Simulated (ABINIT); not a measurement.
# CdTe (F-43m): G0W0 with ABINIT, start to end

Wanted: ground state, empty states, screening and self-energy for CdTe (F-43m).

Program: ABINIT 10.8.3. Level of theory: PBE and many-body steps on it, plane waves. Results are calculated unless marked as measured.

**What was measured.**

- Gap 1.48 ± 0.02 eV: direct optical gap from Tauc analysis, 1.5 h deposition; UV-vis diffuse reflectance; film (electrodeposited 1.5 h on FTO, Te-rich) (“Electrodeposition of CdTe Thin Films for Solar Energy Water Splitting”, 2020, pmc:7177234).

- Gap 1.592 eV: near-band-edge L1 bound-exciton energy extrapolated to 0 K (Varshni), slightly below the true gap; temperature-dependent photoluminescence; 0 K; bulk crystal (vertical Bridgman single crystal) (“Photoluminescence characteristics of Cd1-xMnxTe single crystals grown by the vertical Bridgman method”, 2012, pmc:3275455).

- Gap 1.32 ± 0.02 eV: direct optical gap from Tauc analysis, 2.5 h deposition; UV-vis diffuse reflectance; film (electrodeposited 2.5 h on FTO, nearly stoichiometric) (“Electrodeposition of CdTe Thin Films for Solar Energy Water Splitting”, 2020, pmc:7177234).

Most raw output is cut from this account.

## 1. Starting point

The structure is cubic, space group F-43m (No. 216). The conventional cell has a = 6.480 Å, b = 6.480 Å, c = 6.480 Å, α = 90.00°, β = 90.00°, γ = 90.00°. Nearest to Cd lie 4 Te at 2.81 Å. Te has 4 Cd at 2.81 Å nearest. Farther neighbours and most contacts between anions are not listed.

The cell and positions come from the Crystallography Open Database and are kept as given unless a step says otherwise. Spin-orbit coupling is left out unless a step names it.

## 2. Ground state

This step: ABINIT 10.8.3; DFT, PBE, plane waves, norm-conserving pseudopotentials.

The ground-state density comes first.

run.abi

```
acell 3*1.0 Angstrom
rprim 
  0.000000000000 3.240000000000 3.240000000000
  3.240000000000 0.000000000000 3.240000000000
  3.240000000000 3.240000000000 0.000000000000
ntypat 2
znucl 48 52
natom 2
typat 1 2
xred 
  0.000000000000 0.000000000000 0.000000000000
  0.250000000000 0.250000000000 0.250000000000
pp_dirpath "pseudos"
pseudos "Cd.upf, Te.upf"
ecut 47
ngkpt 6 6 6
nshiftk 1
shiftk 0 0 0
kptopt 1
chksymbreak 0
nband 27
occopt 1
tolvrs 1e-10
nstep 60
prtwf 0
optforces 0
optstress 0
indata_prefix "in"
outdata_prefix "out"
tmpdata_prefix "tmp"
```

Started as:

```bash
OMP_NUM_THREADS=1 mpirun -n 4 abinit run.abi > log
```

The job ended after 42 s (4 MPI ranks of Arm Neoverse V1, shared host; peak memory 0.42 GiB; 2.8 min of CPU time).

Numbers from this step:

```yaml
total_energy: -12400.0638 eV
gap: 0.7704 eV
k_of_the_valence_top: 0, 0, 0
k_of_the_conduction_bottom: 0, 0, 0
least_direct_gap: 0.7704 eV
```

The gap is direct, at Γ.

## 3. Bands along the symmetry lines

Levels along a band path, at the cheap level, show where the edges lie and whether the meshes to come will hold them.

run.abi

```
acell 3*1.0 Angstrom
rprim 
  0.000000000000 3.240000000000 3.240000000000
  3.240000000000 0.000000000000 3.240000000000
  3.240000000000 3.240000000000 0.000000000000
ntypat 2
znucl 48 52
natom 2
typat 1 2
xred 
  0.000000000000 0.000000000000 0.000000000000
  0.250000000000 0.250000000000 0.250000000000
pp_dirpath "pseudos"
pseudos "Cd.upf, Te.upf"
ecut 47
iscf -2
irdden 1
kptopt 0
nkpt 50
kpt 
  0.00000000 0.00000000 0.00000000
  -0.06250000 -0.06250000 0.00000000
  -0.12500000 -0.12500000 0.00000000
  -0.18750000 -0.18750000 0.00000000
  -0.25000000 -0.25000000 0.00000000
  -0.31250000 -0.31250000 0.00000000
  -0.37500000 -0.37500000 0.00000000
  -0.43750000 -0.43750000 0.00000000
  -0.50000000 -0.50000000 0.00000000
  -0.48437500 -0.48437500 0.03125000
  -0.46875000 -0.46875000 0.06250000
  -0.45312500 -0.45312500 0.09375000
  -0.43750000 -0.43750000 0.12500000
  -0.42187500 -0.42187500 0.15625000
  -0.40625000 -0.40625000 0.18750000
  -0.39062500 -0.39062500 0.21875000
  -0.37500000 -0.37500000 0.25000000
  -0.37500000 0.00000000 0.37500000
  -0.32812500 0.00000000 0.32812500
  -0.28125000 0.00000000 0.28125000
  -0.23437500 0.00000000 0.23437500
  -0.18750000 0.00000000 0.18750000
  -0.14062500 0.00000000 0.14062500
  -0.09375000 0.00000000 0.09375000
  -0.04687500 0.00000000 0.04687500
  0.00000000 0.00000000 0.00000000
  0.00000000 0.00000000 0.06250000
  0.00000000 0.00000000 0.12500000
  0.00000000 0.00000000 0.18750000
  0.00000000 0.00000000 0.25000000
  0.00000000 0.00000000 0.31250000
  0.00000000 0.00000000 0.37500000
  0.00000000 0.00000000 0.43750000
  0.00000000 0.00000000 0.50000000
  -0.06250000 -0.03125000 0.46875000
  -0.12500000 -0.06250000 0.43750000
  -0.18750000 -0.09375000 0.40625000
  -0.25000000 -0.12500000 0.37500000
  -0.31250000 -0.15625000 0.34375000
  -0.37500000 -0.18750000 0.31250000
  -0.43750000 -0.21875000 0.28125000
  -0.50000000 -0.25000000 0.25000000
  -0.50000000 -0.28125000 0.21875000
  -0.50000000 -0.31250000 0.18750000
  -0.50000000 -0.34375000 0.15625000
  -0.50000000 -0.37500000 0.12500000
  -0.50000000 -0.40625000 0.09375000
  -0.50000000 -0.43750000 0.06250000
  -0.50000000 -0.46875000 0.03125000
  -0.50000000 -0.50000000 0.00000000
istwfk *1
nband 29
nbdbuf 2
tolwfr 1e-08
nstep 40
prtwf 0
prtvol 0
indata_prefix "in"
outdata_prefix "out"
tmpdata_prefix "tmp"
```

Run time: 52 s. Hardware: 4 MPI ranks; peak memory 0.45 GiB.

Numbers from this step:

```yaml
gap: 0.7704 eV
k_of_the_valence_top: 0, 0, 0
k_of_the_conduction_bottom: 0, 0, 0
least_direct_gap: 0.7704 eV
```

The gap is 0.770 eV, as in the run before at this level.

The electronic bands at the labelled points (eV, zero at the top of the highest filled band):

| point | band 19 | band 20 | band 21 | band 22 | band 23 | band 24 | band 25 | band 26 |
| --- | --- | --- | --- | --- | --- | --- | --- | --- |
| Γ | -8.03 | 0.00 | 0.00 | 0.00 | 0.77 | 4.62 | 4.62 | 4.62 |
| halfway | -8.00 | -2.66 | -1.08 | -1.08 | 2.95 | 3.34 | 6.49 | 6.49 |
| X | -7.53 | -4.30 | -1.86 | -1.86 | 2.62 | 2.68 | 8.83 | 9.15 |
| halfway | -7.51 | -4.27 | -2.15 | -1.78 | 2.72 | 3.25 | 8.10 | 8.50 |
| U | -7.49 | -4.20 | -2.55 | -1.54 | 2.91 | 4.53 | 7.36 | 7.48 |
| jump to K | -7.49 | -4.20 | -2.55 | -1.54 | 2.91 | 4.53 | 7.36 | 7.48 |
| halfway | -7.96 | -3.01 | -1.49 | -0.45 | 2.83 | 4.90 | 5.33 | 5.46 |
| Γ | -8.03 | 0.00 | 0.00 | 0.00 | 0.77 | 4.62 | 4.62 | 4.62 |
| halfway | -8.03 | -2.72 | -0.43 | -0.43 | 1.99 | 5.17 | 5.17 | 5.37 |
| L | -7.67 | -4.42 | -0.77 | -0.77 | 1.82 | 5.21 | 5.21 | 7.07 |
| halfway | -7.58 | -4.23 | -2.06 | -1.26 | 3.24 | 4.61 | 5.99 | 7.21 |
| W | -7.45 | -4.18 | -2.32 | -2.19 | 4.26 | 4.69 | 5.57 | 6.32 |
| halfway | -7.49 | -4.24 | -2.10 | -2.04 | 3.32 | 3.32 | 7.47 | 7.56 |
| X | -7.53 | -4.30 | -1.86 | -1.86 | 2.62 | 2.68 | 8.83 | 9.15 |

## 4. Empty states on the mesh, 4×4×4 mesh, 192 bands

The sums over transitions need many empty states on a uniform mesh; this step solves for them.

run.abi

```
acell 3*1.0 Angstrom
rprim 
  0.000000000000 3.240000000000 3.240000000000
  3.240000000000 0.000000000000 3.240000000000
  3.240000000000 3.240000000000 0.000000000000
ntypat 2
znucl 48 52
natom 2
typat 1 2
xred 
  0.000000000000 0.000000000000 0.000000000000
  0.250000000000 0.250000000000 0.250000000000
pp_dirpath "pseudos"
pseudos "Cd.upf, Te.upf"
ecut 47
ngkpt 4 4 4
nshiftk 1
shiftk 0 0 0
kptopt 1
chksymbreak 0
iscf -2
irdden 1
istwfk *1
nband 192
nbdbuf 16
tolwfr 1e-09
nstep 60
prtvol 0
indata_prefix "in"
outdata_prefix "out"
tmpdata_prefix "tmp"
```

Wall time 2.2 min (4 MPI ranks); peak memory 0.53 GiB; 8.8 min of CPU time.

This step gave:

- gap: 0.7704 eV
- k of the valence top: 0, 0, 0
- k of the conduction bottom: 0, 0, 0
- least direct gap: 0.7704 eV
- k points computed: 8
- lowest point of the top converged band, above the valence top: 90.9013 eV

On this mesh the gap is 0.770 eV.

## 5. Screening, 4×4×4 mesh, 176 bands, screening to 163.3 eV

The RPA dielectric matrix is built and inverted for each q.

This step: RPA screening on PBE, plane waves, norm-conserving pseudopotentials.

Edit run.abi of step 4 so:

```diff
@@ -20,10 +20,11 @@
 chksymbreak 0
-iscf -2
-irdden 1
 istwfk *1
-nband 192
-nbdbuf 16
-tolwfr 1e-09
-nstep 60
-prtvol 0
+occopt 1
+irdwfk 1
+optdriver 3
+nband 176
+ecuteps 6
+inclvkb 2
+awtr 1
+symchi 1
 indata_prefix "in"
```

It took 3.8 min on 4 MPI ranks; peak memory 2.6 GiB.

Numbers from this step:

```yaml
eps_infinity_with_local_fields_on_this_mesh_along_the_program_s_q_direction: 25.82
the_same_without_local_fields: 27.06
plasma_frequency: 29.86 eV
plane_waves_in_the_screening_matrix: 331
```

Local fields lower ε∞ by 5 %.

## 6. Self-energy, 4×4×4 mesh, 176 bands, screening to 163.3 eV

The self-energy is evaluated for the states that the input lists, and the levels follow from it, in one-shot runs by the linearised quasiparticle equation.

This step: G0W0 on PBE, plane waves, norm-conserving pseudopotentials.

Edit run.abi of step 5 so:

```diff
@@ -23,8 +23,15 @@
 irdwfk 1
-optdriver 3
+optdriver 4
 nband 176
+gwcalctyp 0
+ecutsigx 47
+symsigma 1
+nkptgw 1
+kptgw 
+  0.0000000000 0.0000000000 0.0000000000
+bdgw 
+  20 26
 ecuteps 6
-inclvkb 2
-awtr 1
-symchi 1
+irdscr 1
+ppmodel 1
 indata_prefix "in"
```

It took 19 s on 4 MPI ranks; peak memory 2.2 GiB; 75 s of CPU time.

Numbers from this step:

```
G0W0 gap on the points computed              : 1.538 eV
starting gap on the mesh                     : 0.7704 eV
k of the valence top                         : 0, 0, 0
k of the conduction bottom                   : 0, 0, 0
Z at the valence top                         : 0.799
Z at the conduction bottom                   : 0.811
least direct G0W0 gap on the computed points : 1.538 eV
```

The gap on the mesh goes from 0.77 eV to 1.54 eV, a correction of +0.77 eV.

Limits: finite bands, cutoff and mesh; no spin-orbit coupling; coarse k mesh. v1 is the top filled band, c1 the lowest empty one. Levels before and after the correction, in eV, zero at the valence-band top of each column:

|  | conduction bottom | valence top |
| --- | --- | --- |
| Kohn-Sham | 0.77 | 0.00 |
| G0W0 | 1.54 | 0.00 |

|  | level | energy (eV) |
| --- | --- | --- |
| Kohn-Sham | Γ v3-v1 | 0.000 |
| Kohn-Sham | Γ c1 | 0.770 |
| Kohn-Sham | Γ c2-c4 | 4.622 |
| G0W0 | Γ v3-v1 | 0.000 |
| G0W0 | Γ c1 | 1.538 |
| G0W0 | Γ c2-c4 | 5.301 |

## 7. Where the time went

Times are wall times on 4 MPI ranks of Arm Neoverse V1, shared host, good to a factor of about two.

| step | time | share | memory (GiB) |
| --- | --- | --- | --- |
| ground state | 42 s | 9 % | 0.42 |
| bands along the symmetry lines | 52 s | 11 % | 0.45 |
| empty states on the mesh | 2.2 min | 28 % | 0.53 |
| screening | 3.8 min | 49 % | 2.6 |
| self-energy | 19 s | 4 % | 2.2 |

## 8. Outcome

| Item | Value |
| --- | --- |
| PBE gap | 0.77 eV, direct |
| G0W0 gap on the mesh | 1.54 eV |
| GW settings | 4×4×4 mesh, 176 bands, screening to 163.3 eV, Godby-Needs plasmon pole |
| known limits | not at the basis limit; mesh may overstate the screening; no spin-orbit coupling; coarse k mesh |

What this shows: G0W0 moves the gap on the mesh from 0.77 eV to 1.54 eV (+0.77 eV), with Z of 0.80 and 0.81 at the edges. Local fields lower the RPA ε∞ on this mesh from 27.06 to 25.82. Only 1 of the mesh's irreducible points was corrected, so a valley elsewhere could overtake. The dearest step here is «screening». Against experiment, by G0W0@PBE: the direct gap of 1.54 eV lies +0.06 eV from the measured 1.48 ± 0.02 eV (direct, 2020); the direct gap of 1.54 eV lies −0.05 eV from the measured 1.592 eV (exciton, 0 K, 2012); the direct gap of 1.54 eV lies +0.22 eV from the measured 1.32 ± 0.02 eV (direct, 2020). An exciton line or allowed optical edge lies below the quasiparticle gap by the binding energy; a forbidden edge can push the onset above it. The calculation has static nuclei and no excitons; a measured gap holds zero-point and thermal motion, which mostly lowers it. With atoms this heavy the missing spin-orbit coupling can matter too. Bands and cutoff are finite, so the gap is not at the basis limit. The miss can reach some tenths of an eV and take either sign; the mesh is an error of its own. In the G0W0 run levels were corrected at 1 k point alone, so a gap called «on the mesh» is the least over those, and an edge elsewhere would be missed. The 4×4×4 mesh is coarse for this cell, which bears on the long-range parts of exchange and screening. The RPA ε∞ on this mesh reaches over 25; with a narrow direct gap a coarse mesh can overstate it, and the correction is then too small.

[Paths, hosts, dates, memory and timing lines, banners, echoed tables and standing remarks are left out of the program output.]

[Logs are printed without paths, hosts, clocks, repeated set-up lines and the standing remarks that a program may print on its own settings, such as how far it seeks lower states.]

[Runs of the session that timed out or met a known fault of the program may be left out.]

[Hosts, paths, dates, database ids (printed as entryN), source tags and the programs' standing remarks are cut or masked in the printed files.]

[G0W0 gaps are taken among the corrected bands and points alone; a level outside them can change the order at an edge.]

[Where the unnamed code stands beside ABINIT at settings called matched, ABINIT's density can come from a denser mesh and the files from another edition; pairs whose starting gaps differed by over 0.03 eV were left out, so agreement reads better than it is.]
